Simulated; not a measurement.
## From PBEsol to G0W0: WSe2 (layers cut from the bulk crystal)

Aim: the quasiparticle gap of WSe2 (layers cut from the bulk crystal), starting from PBEsol.

Method: PBEsol, then G0W0 on it, plane waves, PAW.

Most raw output is cut from this account.

**1. Starting point**

The cell holds 3 atoms: 2 Se and 1 W. Cell: a = 3.290 Å, b = 3.290 Å, c = 33.900 Å, α = 90.0°, β = 90.0°, γ = 120.0°. It derives from WSe2. Vacuum lies along c.

The start is a generated structure, not a measured one. At the settings of the band run the largest force is still 0.07 eV/Å. Spin-orbit coupling is left out unless a step names it. The Coulomb interaction is cut off across the vacuum.

**2. Relaxation**

Gaps follow bond lengths, so the structure is brought to rest first.

This step: DFT, PBEsol-D3(BJ), plane waves, PAW; PAW set soft_1.

input.yaml reads:

```yaml
crystal:
  lattice:
    - [3.29, 0.0, 0.0]
    - [-1.645, 2.8492235785, 0.0]
    - [0.0, 0.0, 33.9]
  atoms:
    - { symbol: Se, position: [0.33333333, 0.66666667, 0.4506451351] }
    - { symbol: W, position: [0.66666667, 0.33333333, 0.5] }
    - { symbol: Se, position: [0.33333333, 0.66666667, 0.5493548649] }
  periodic: [true, true, false]
kpoints:
  mp_grid: { grid: [9, 9, 1] }
hamiltonian:
  xc: pbesol
  dispersion: d3bj
  pseudopotentials: { kind: paw, paw: { folder: soft_1 }, xc_functional: pbe }
scf:
  occupations: { method: fermi_dirac, width: 0.02 }
relax:
  f_tol: 0.01
  max_steps: 100
  cell: {}
```

Started as:

```console
$ dft run input.yaml --threads 2 --pin off --max-ram 92160MiB --backend cuda --events-out ev --progress --plain --runs-dir out --devices 1 --max-vram 13GiB
```

Elapsed: 10 s, on 1 × NVIDIA H100 80GB HBM3 (shared by 6 runs) with 2 threads of AMD EPYC 7R13 (Zen 3), shared host; peak memory 1 GiB.

Relaxation path:

| step | energy less that of the first step (eV) | largest force component (eV/Å) | volume (Å³) |
| --- | --- | --- | --- |
| 1 | 0.0000 | 0.2015 | 317.78 |
| 2 | -0.0198 | 0.1089 | 304.82 |
| 3 | -0.0231 | 0.0172 | 308.39 |
| 4 | -0.0231 | 0.0030 | 308.28 |
| 5* | -0.0227 | 0.0032 | 308.28 |

Relaxation steps marked * repeat the geometry before them on a plane-wave basis chosen anew for their cell, so energy and pressure can jump there.

Forces are held to the 12 operations that the run works with; a distortion that breaks them can't arise in this run.

| cell as run | before | after | change |
| --- | --- | --- | --- |
| a (Å) | 3.290 | 3.240 | -1.5 % |
| b (Å) | 3.290 | 3.240 | -1.5 % |

Final coordinates:

```cif
data_structure
_symmetry_space_group_name_H-M 'P 1'
_symmetry_Int_Tables_number 1
_cell_length_a 3.2405
_cell_length_b 3.2405
_cell_length_c 33.9000
_cell_angle_alpha 90.000
_cell_angle_beta 90.000
_cell_angle_gamma 120.000
_cell_volume 308.28
loop_
_atom_site_label
_atom_site_type_symbol
_atom_site_fract_x
_atom_site_fract_y
_atom_site_fract_z
_atom_site_occupancy
Se1 Se 0.33333 0.66667 0.45043 1
W2 W 0.66667 0.33333 0.50000 1
Se3 Se 0.33333 0.66667 0.54957 1
```

**3. The PBEsol band structure**

Levels along a band path, at the cheap level, show where the edges lie and whether the meshes to come will hold them.

This step: DFT, PBEsol, plane waves, PAW; PAW set soft_1.

The cell differs from the one that the last finished run ended in (c 33.900 → 29.900 Å).

input.yaml reads:

```yaml
crystal:
  lattice:
    - [3.2404767544, 0.0, 0.0]
    - [-1.6202383772, 2.8063351897, 0.0]
    - [0.0, 0.0, 29.9]
  atoms:
    - { symbol: Se, position: [0.3333333333, 0.6666666667, 0.4437964158] }
    - { symbol: W, position: [0.6666666667, 0.3333333333, 0.5] }
    - { symbol: Se, position: [0.3333333333, 0.6666666667, 0.5562035842] }
  periodic: [true, true, false]
kpoints:
  mp_grid: { grid: [6, 6, 1] }
  band_path:
    path:
      - [0, 0, 0]
      - [0.5, 0, 0]
      - [0.3333333333333, 0.3333333333333, 0]
      - [0, 0, 0]
    npoints: 10
hamiltonian:
  xc: pbesol
  pseudopotentials: { kind: paw, paw: { folder: soft_1 }, xc_functional: pbe }
scf:
  occupations: { method: fermi_dirac, width: 0.02 }
  n_extra_bands: 5
output:
  eigenvalues: true
  forces: true
  stress: true
  write_density: true
  write_potential: true
  elf: true
  volumetric_format: npy
```

Wall time 6 s (1 × NVIDIA H100 80GB HBM3 (shared by 6 runs) with 2 threads); peak memory 1 GiB.

This step gave:

| Property | Result |
| --- | --- |
| filled bands | 23 |
| gap | 1.648 eV |
| valence top at | K |
| conduction bottom at | k = (0.167, 0.167, 0.000) |
| least direct gap | 1.813 eV |
| cell height | 29.9 Å |
| thickness between outer atoms | 3.361 Å |
| ionisation potential (top face) | 5.105 eV |
| electron affinity (top face) | 3.457 eV |

The gap is indirect, with the least direct gap 0.17 eV higher.

Electronic bands along the path, in eV, zero at the top of the highest nominally filled band:

| point | band 20 | band 21 | band 22 | band 23 | band 24 | band 25 | band 26 | band 27 |
| --- | --- | --- | --- | --- | --- | --- | --- | --- |
| Γ | -2.29 | -1.10 | -1.10 | -0.52 | 3.15 | 3.15 | 3.32 | 3.32 |
| halfway | -2.22 | -1.73 | -1.46 | -1.04 | 1.91 | 2.55 | 2.90 | 4.15 |
| M | -2.99 | -2.27 | -1.05 | -0.77 | 2.66 | 2.91 | 3.78 | 4.56 |
| halfway | -3.35 | -2.74 | -2.26 | -0.37 | 2.38 | 3.25 | 3.36 | 4.53 |
| K | -3.77 | -3.43 | -2.45 | 0.00 | 1.81 | 2.75 | 3.68 | 5.26 |
| halfway | -3.26 | -2.00 | -1.32 | -0.80 | 1.65 | 2.59 | 2.68 | 4.39 |
| Γ | -2.29 | -1.10 | -1.10 | -0.52 | 3.15 | 3.15 | 3.32 | 3.32 |

Valence density in the ca plane at fractional y = 0.667, with atoms of Se within 0.2 Å of it. It is the smooth field of the valence electrons, not physical close to the nuclei.

Ten steps, logarithmic in the rise over the least value, from '0' (0 e/Å³) to '9' (34 e/Å³), each cell a mean:
```
00000000000000000000111122111100000000000000
00000000000000000000111122111100000000000000
00000000000000000011111111111111000000000000
00000000000000000123432111123432100000000000
00000000000000000137962111126983100000000000
00000000000000000138972111127984100000000000
00000000000000000124542111123542100000000000
00000000000000000011221111112211000000000000
```
Columns run along c (16.0 Å, from fractional 0.20 to 0.74 of the cell), rows up along a (3.2 Å). Atoms in or near the plane, at fractional coordinates: Se at (0.44, 0.33), Se at (0.56, 0.33).

Electrostatic potential energy in the ca plane at fractional y = 0.667, with atoms of Se within 0.2 Å of it. With pseudopotentials it is smooth inside the atoms' cores, unlike the true potential.

Ten even steps from '0' (-22 eV) to '9' (0 eV), each cell a mean:
```
99999999999999999998876300367888999999999999
99999999999999999998876300367889999999999999
99999999999999999875456533565457899999999999
99999999999999999720003666630002799999999999
99999999999999999506840577603860599999999999
99999999999999999507950577604970489999999999
99999999999999999710202677620201799999999999
99999999999999999864346544564346899999999999
```
Columns run along c (16.0 Å, from fractional 0.20 to 0.74 of the cell; values clipped at the 3rd and 97th percentile), rows up along a (3.2 Å). Atoms in or near the plane, at fractional coordinates: Se at (0.44, 0.33), Se at (0.56, 0.33).

**4. G0W0 on the 6×6×1 mesh**

G0W0 replaces the xc potential by the self-energy, built once from these orbitals. Only a window of levels is corrected, while the sums run over the empty bands that the input names. This step takes PAW set soft_1 files.

This step: G0W0 on PBEsol, plane waves, PAW; PAW set soft_1.

input.yaml, the sections that differ from step 3:

```yaml
kpoints:
  mp_grid: { grid: [6, 6, 1] }
scf:
  occupations: { method: fixed }
  convergence: { dr2_threshold: 1.0e-10 }
gw:
  n_empty_bands: 361
  ecut_chi: 70.0
  qp_bands: [v2, c2]
  qp_kpoints: band_edges
  screening: { model: contour_deformation }
# crystal, hamiltonian: as in step 3
# output: removed
```

Wall time 20 s (1 × NVIDIA H100 80GB HBM3 (shared by 6 runs) with 2 threads); peak memory 1.6 GiB.

Numbers from this step:

```yaml
bands_summed: 384
plane_waves_in_the_screening_matrix: 353
q_points_in_the_mesh: 36
g0w0_gap_on_the_mesh: 2.283 eV
k_of_the_valence_top: 0.3333, 0.3333, 0
k_of_the_conduction_bottom: 0.1667, 0.1667, 0
starting_gap_on_the_mesh: 1.648 eV
z_at_the_valence_top: 0.7367
z_at_the_conduction_bottom: 0.7450
least_direct_g0w0_gap_on_the_computed_points: 2.585 eV
```

The gap on the mesh goes from 1.65 eV to 2.28 eV, a correction of +0.64 eV. Between the two edge states, bare exchange in place of the xc potential would open the gap by 4.52 eV, and correlation takes back 3.89 eV.

Limits: finite bands, cutoff and mesh; coarse mesh for a sheet; no spin-orbit coupling. v1 is the top filled band, c1 the lowest empty one. Levels before and after the correction, in eV, zero at the valence-band top of each column:

|  | conduction bottom | valence top |
| --- | --- | --- |
| Kohn-Sham | 1.65 | 0.00 |
| G0W0 | 2.28 | 0.00 |

|  | level | occupation | energy (eV) |
| --- | --- | --- | --- |
| Kohn-Sham | (0.167 0.167 0) v2 | 2 | -1.315 |
| Kohn-Sham | (0.167 0.167 0) v1 | 2 | -0.801 |
| Kohn-Sham | (0.167 0.167 0) c1 | 0 | 1.648 |
| Kohn-Sham | (0.167 0.167 0) c2 | 0 | 2.590 |
| Kohn-Sham | (0.333 0.333 0) v2 | 2 | -2.449 |
| Kohn-Sham | (0.333 0.333 0) v1 | 2 | 0.000 |
| Kohn-Sham | (0.333 0.333 0) c1 | 0 | 1.813 |
| Kohn-Sham | (0.333 0.333 0) c2 | 0 | 2.749 |
| G0W0 | (0.167 0.167 0) v2 | 2 | -1.617 |
| G0W0 | (0.167 0.167 0) v1 | 2 | -0.828 |
| G0W0 | (0.167 0.167 0) c1 | 0 | 2.283 |
| G0W0 | (0.167 0.167 0) c2 | 0 | 3.327 |
| G0W0 | (0.333 0.333 0) v2 | 2 | -2.705 |
| G0W0 | (0.333 0.333 0) v1 | 2 | 0.000 |
| G0W0 | (0.333 0.333 0) c1 | 0 | 2.585 |
| G0W0 | (0.333 0.333 0) c2 | 0 | 3.463 |

How the two edges are built up, in eV (the quasiparticle level is the starting level plus Σx plus Σc less Vxc):

| run | edge | start | Σx | Σc | Vxc | Z | QP |
| --- | --- | --- | --- | --- | --- | --- | --- |
| G0W0 | valence top | -5.10 | -18.48 | 0.51 | -17.91 | 0.74 | -5.16 |
| G0W0 | conduction bottom | -3.46 | -12.95 | -3.38 | -16.90 | 0.74 | -2.88 |

**5. What spin-orbit coupling does to the gap**

Spin-orbit coupling can split or shift the edges; a non-collinear run measures by how much.

This step: DFT, PBEsol with spin-orbit coupling, plane waves, PAW; PAW set soft_1.

input.yaml reads:

```yaml
crystal:
  lattice:
    - [3.2404767544, 0.0, 0.0]
    - [-1.6202383772, 2.8063351897, 0.0]
    - [0.0, 0.0, 29.9]
  atoms:
    - { symbol: Se, position: [0.3333333333, 0.6666666667, 0.4437964158] }
    - { symbol: W, position: [0.6666666667, 0.3333333333, 0.5] }
    - { symbol: Se, position: [0.3333333333, 0.6666666667, 0.5562035842] }
  periodic: [true, true, false]
kpoints:
  mp_grid: { grid: [6, 6, 1] }
  band_path:
    path:
      - [0.0, 0.0, 0.0]
      - [0.5, 0.0, 0.0]
      - [0.3333333333, 0.3333333333, 0.0]
      - [0.1666666667, 0.1666666667, 0.0]
    npoints: 1
hamiltonian:
  xc: pbesol
  pseudopotentials: { kind: paw_fr, paw: { folder: soft_1 }, xc_functional: pbe }
scf:
  occupations: { method: fixed }
  n_extra_bands: 10
magnetization:
  noncollinear: true
  spin_orbit: true
output:
  eigenvalues: true
  forces: true
  stress: true
```

Wall time 7.6 s (1 × NVIDIA H100 80GB HBM3 (shared by 6 runs) with 2 threads); peak memory 1.1 GiB; 7.3 s of CPU time.

This step gave:

```
gap                             : 1.326 eV
valence top at                  : K
conduction bottom at            : k = (0.167, 0.167, 0.000)
least direct gap                : 1.519 eV
cell height                     : 29.9 Å
thickness between outer atoms   : 3.361 Å
ionisation potential (top face) : 4.868 eV
electron affinity (top face)    : 3.542 eV
```

The gap stands −0.32 eV against PBEsol.

With spin-orbit coupling the PBEsol gap goes from 1.648 eV to 1.326 eV, a change of −0.321 eV, read at the same corners and edge points and on the mesh. Added to the G0W0 gap, 2.283 eV, it gives 1.961 eV.

**6. Outcome**

* PBEsol gap: 1.65 eV, indirect
* G0W0 gap on the mesh: 2.28 eV, from k = (0.333, 0.333, 0.000) to k = (0.167, 0.167, 0.000)
* with the spin-orbit change: 1.96 eV
* GW settings: 6×6×1 mesh, 361 empty bands, screening to 70 eV, PAW set soft_1 files
* known limits: not at the basis limit; coarse mesh for a sheet

G0W0 changes the gap by +0.64 eV, from 1.65 eV to 2.28 eV on the mesh: the valence edge shifts by −0.06 eV and the conduction edge by +0.58 eV on the run's own scale; in a sheet such absolute shifts are far from their band limit. Z is 0.74 and 0.74 at the edges, as usual for well-defined quasiparticles. The GW step took 20 s, about 3.4 times the 6 s of the PBEsol step. The run is at finite bands, cutoff and mesh; with a second rung (167 bands and 38 eV gave 2.25 eV, 384 bands and 70 eV 2.28 eV), a line in one over the bands estimates the limit at 2.31 eV on this mesh. The mesh in the plane is coarse for a sheet; gap and any exciton binding can still move on denser ones.

[Paths, hosts, dates, memory and timing lines, banners, echoed tables and standing remarks are left out of the program output.]

[Logs are printed without paths, hosts, clocks, repeated set-up lines and the standing remarks that a program may print on its own settings, such as how far it seeks lower states.]

[Runs of the session that timed out or met a known fault of the program may be left out.]

[Cells called generated may have been cut or substituted from an entry of the Crystallography Open Database or the Materials Project.]

[Hosts, paths, dates, database ids (printed as entryN), source tags and the programs' standing remarks are cut or masked in the printed files.]
